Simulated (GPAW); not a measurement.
# A GW chain in GPAW: Li2HN (Imm2), part 2 of 2

Aim: the G0W0 gap of Li2HN (Imm2) on LDA, step by step.

GPAW 26.7.0; LDA and many-body steps on it, plane waves. Known limits of the many-body steps: not at the basis limit; coarse k mesh.

So far. Step 3 (Bands along the symmetry lines): The gap is 2.640 eV, −0.002 eV from the run before at this level. Step 4 (Empty states on the mesh, 4×4×4 mesh, 121 bands): On this mesh the gap is 2.641 eV.

### Step 5. Screening and self-energy, 4×4×4 mesh, 51 bands, screening to 78 eV

Now the one-shot GW correction: screening in the RPA, then the self-energy of the levels asked for.

This step: G0W0 on LDA, plane waves, PAW.

The input, run.py:

```python
import json
import numpy as np
from gpaw.mpi import world
from gpaw.response.g0w0 import G0W0

gw = G0W0('full.gpw',
    filename='gw',
    kpts=[0, 17],
    bands=(2, 6),
    ecut=78,
    nbands=51,
    integrate_gamma='WS',
    ppa=True)
gw.calculate()
res = {mode: {k: v for k, v in r.items() if k != 'sigma_eskwn'}
       for mode, r in gw.all_results.items()}

if world.rank == 0:
    with open('result.json', 'w') as f:
        json.dump(res, f, default=lambda x: x.tolist())
```

Command:

```sh
> mpirun -n 4 gpaw python run.py
```

Numbers of over 12 decimals in the logs are rounded to 6 here.

The log of the run:

```text
Using integrator: PointIntegrator
FrequencyGridDescriptor(from 0.000+0.000j to 0.000+27.211j eV, 2 points)
Nonperiodic BCs:  [False False False]
Using integrator: PointIntegrator
FrequencyGridDescriptor(from 0.000+0.000j to 0.000+27.211j eV, 2 points)
Nonperiodic BCs:  [False False False]
  ___  _ _ _
 |   || | | |
 | | || | | |
 |__ ||_____|
 |___|

BZ k-points: Symmetries present (total): 4

  [... matrices ...]
64 k-points: 4 x 4 x 4 Monkhorst-Pack grid + [1/8,1/8,1/8]
18 k-points in the irreducible part of the Brillouin zone
       k-points in crystal coordinates                weights
   0:     0.00000000    0.00000000    0.00000000          1/64
   1:     0.25000000   -0.25000000   -0.25000000          2/64
   2:     0.25000000   -0.25000000    0.00000000          4/64
   3:     0.25000000   -0.25000000    0.25000000          2/64
   4:     0.25000000    0.00000000   -0.25000000          4/64
   5:     0.25000000    0.00000000    0.00000000          4/64
   6:     0.25000000    0.25000000   -0.25000000          2/64
   7:     0.25000000    0.25000000    0.25000000          2/64
   8:     0.50000000    0.00000000    0.00000000          2/64
   9:     0.50000000    0.00000000    0.25000000          8/64
          ...
  17:     0.50000000    0.50000000    0.50000000          1/64

Distributing spins, k-points and bands (1 x 2 x 4) over 4 processes
Number of blocks: 1

Quasi particle states:
k-points (IBZ indices): [0, 17]
Band range: (2, 6)
  [... matrices ...]
Computational parameters:
Plane wave cut-off: 78 eV
Number of bands: 51
Coulomb cutoff: None
Broadening: 0.1 eV

fxc modes: GW
Kernel: RPA
Using Godby-Needs plasmon-pole approximation:
  Fitting energy: i*E0, E0 = 1.000 Hartree
Summing all q:

Calculating screened Coulomb potential
No Coulomb truncation
FrequencyGridDescriptor(from 0.000+0.000j to 0.000+27.211j eV, 2 points)
Removing empty qpoint cache files...

Calculating chi0 body with:
    Ground state adapter containing:
    Number of spins: 1
    Number of kpoints: 64
    Number of irreducible kpoints: 18
    Number of completely occupied states: 4
    Number of partially occupied states: 4
    Occupied states memory: 0.565247 M / cpu

    Linear response parametrization:
    q_c: [0.0, 0.0, 0.0]
    Number of frequency points: 2
    Planewave cutoff: 78.0
    Number of bands: 51
    Number of planewaves: 59
    Broadening (eta): 1e-06
    comm.size: 4
    kncomm.size: 4
    blockcomm.size: 1

    Memory estimate of potentially large arrays:
        chi0_wGG: 0.106232 M / cpu
Integrating chi0 body.

Symmetries of q_c:
    Direct symmetries (Uq -> q): 4
    Indirect symmetries (TUq -> q): 4
In total 8 allowed symmetries.

  [... matrices ...]
18 groups of equivalent kpoints. 71.875% reduction.

Integral kind: response function
Integrating chi0 head and wings.

Symmetries of q_c:
    Direct symmetries (Uq -> q): 4
    Indirect symmetries (TUq -> q): 4
In total 8 allowed symmetries.

  [... matrices ...]
18 groups of equivalent kpoints. 71.875% reduction.

Integral kind: response function wings

Calculating chi0 body with:
    Ground state adapter containing:
    Number of spins: 1
    Number of kpoints: 64
    Number of irreducible kpoints: 18
    Number of completely occupied states: 4
    Number of partially occupied states: 4
    Occupied states memory: 0.565247 M / cpu

    Linear response parametrization:
[... the further q-points ...]

Results:
f:      Occupation numbers
eps:     KS-eigenvalues [eV]
vxc:     KS vxc [eV]
exx:     Exact exchange [eV]
sigma:   Self-energies [eV]
dsigma:  Self-energy derivatives
Z:       Renormalization factors
qp:      QP-energies [eV]

k-point 0 (0): (0.000, 0.000, 0.000)                GW
band       f     eps     vxc     exx   sigma  dsigma       Z      qp
                                                                   GW
   2   1.000   1.488 -16.703 -20.425   2.992  -0.286   0.778   0.920
   3   1.000   1.522 -16.704 -20.591   3.120  -0.287   0.777   0.925
   4   0.000   4.339 -11.528  -6.910  -3.378  -0.218   0.821   5.356
   5   0.000   8.494  -9.980  -4.517  -3.726  -0.204   0.830   9.936

k-point 1 (17): (0.500, 0.500, 0.500)                GW
band       f     eps     vxc     exx   sigma  dsigma       Z      qp
                                                                   GW
   2   1.000  -0.544 -14.335 -18.977   3.220  -0.295   0.772  -1.642
   3   1.000   0.192 -14.833 -19.060   3.183  -0.291   0.775  -0.617
   4   0.000   4.163  -9.620  -4.947  -3.369  -0.205   0.830   5.245
   5   0.000   9.917 -11.087  -5.369  -4.021  -0.234   0.810  11.292
```

Run time: 13 s. Hardware: 4 MPI ranks of Arm Neoverse V2, shared host; peak memory 0.85 GiB.

Numbers from this step:

| Item | Value |
| --- | --- |
| G0W0 gap on the points computed | 4.320 eV |
| least direct G0W0 gap on the computed points | 4.431 eV |
| Z at the valence top | 0.7769 |
| Z at the conduction bottom | 0.8298 |
| starting gap on the mesh | 2.641 eV |
| k of the valence top | 0, 0, 0 |
| k of the conduction bottom | 0.5, 0.5, 0.5 |

The gap on the mesh goes from 2.64 eV to 4.32 eV, a correction of +1.68 eV.

Limits: finite bands, cutoff and mesh; coarse k mesh. v1 is the top filled band, c1 the lowest empty one. The levels before and after the correction (eV, zero at the valence-band top of each column):

```csv
,conduction bottom,valence top
Kohn-Sham,2.64,0.00
G0W0,4.32,0.00
```

```csv
,level,energy (eV)
Kohn-Sham,Γ v2,-0.034
Kohn-Sham,Γ v1,0.000
Kohn-Sham,Γ c1,2.817
Kohn-Sham,Γ c2,6.972
Kohn-Sham,(0.5 0.5 0.5) v2,-2.065
Kohn-Sham,(0.5 0.5 0.5) v1,-1.329
Kohn-Sham,(0.5 0.5 0.5) c1,2.641
Kohn-Sham,(0.5 0.5 0.5) c2,8.396
G0W0,Γ v2,-0.005
G0W0,Γ v1,0.000
G0W0,Γ c1,4.431
G0W0,Γ c2,9.011
G0W0,(0.5 0.5 0.5) v2,-2.567
G0W0,(0.5 0.5 0.5) v1,-1.542
G0W0,(0.5 0.5 0.5) c1,4.320
G0W0,(0.5 0.5 0.5) c2,10.367
```

### Step 6. Where the time went

Times are wall times on 4 MPI ranks of Arm Neoverse V2, shared host, good to a factor of about two.

```csv
step,time,share,memory (GiB)
ground state,14 s,32 %,0.67
bands along the symmetry lines,6.4 s,15 %,0.68
empty states on the mesh,9.8 s,23 %,1.1
screening and self-energy,13 s,31 %,0.85
```

### Step 7. What came out

```
LDA gap              : 2.64 eV, indirect
G0W0 gap on the mesh : 4.32 eV
GW settings          : 4×4×4 mesh, 51 bands, screening to 78 eV, Godby-Needs plasmon pole
known limits         : not at the basis limit; coarse k mesh
```

In words: G0W0 moves the gap on the mesh from 2.64 eV to 4.32 eV (+1.68 eV), with Z of 0.78 and 0.83 at the edges. Only 2 of the mesh's irreducible points were corrected, so a valley elsewhere could overtake. Bands and cutoff are finite, so the gap is not at the basis limit. The miss can reach some tenths of an eV and take either sign; the mesh is an error of its own. These stock PAW sets were not made for GW. In the G0W0 run levels were corrected at 2 k points alone, so a gap called «on the mesh» is the least over those, and an edge elsewhere would be missed. The 4×4×4 mesh is coarse for this cell, which bears on the long-range parts of exchange and screening.

[Paths, hosts, dates, memory and timing lines, banners, echoed tables and standing remarks are left out of the program output.]

[Logs are printed without paths, hosts, clocks, repeated set-up lines and the standing remarks that a program may print on its own settings, such as how far it seeks lower states.]

[Runs of the session that timed out or met a known fault of the program may be left out.]

[Hosts, paths, dates, database ids (printed as entryN), source tags and the programs' standing remarks are cut or masked in the printed files.]
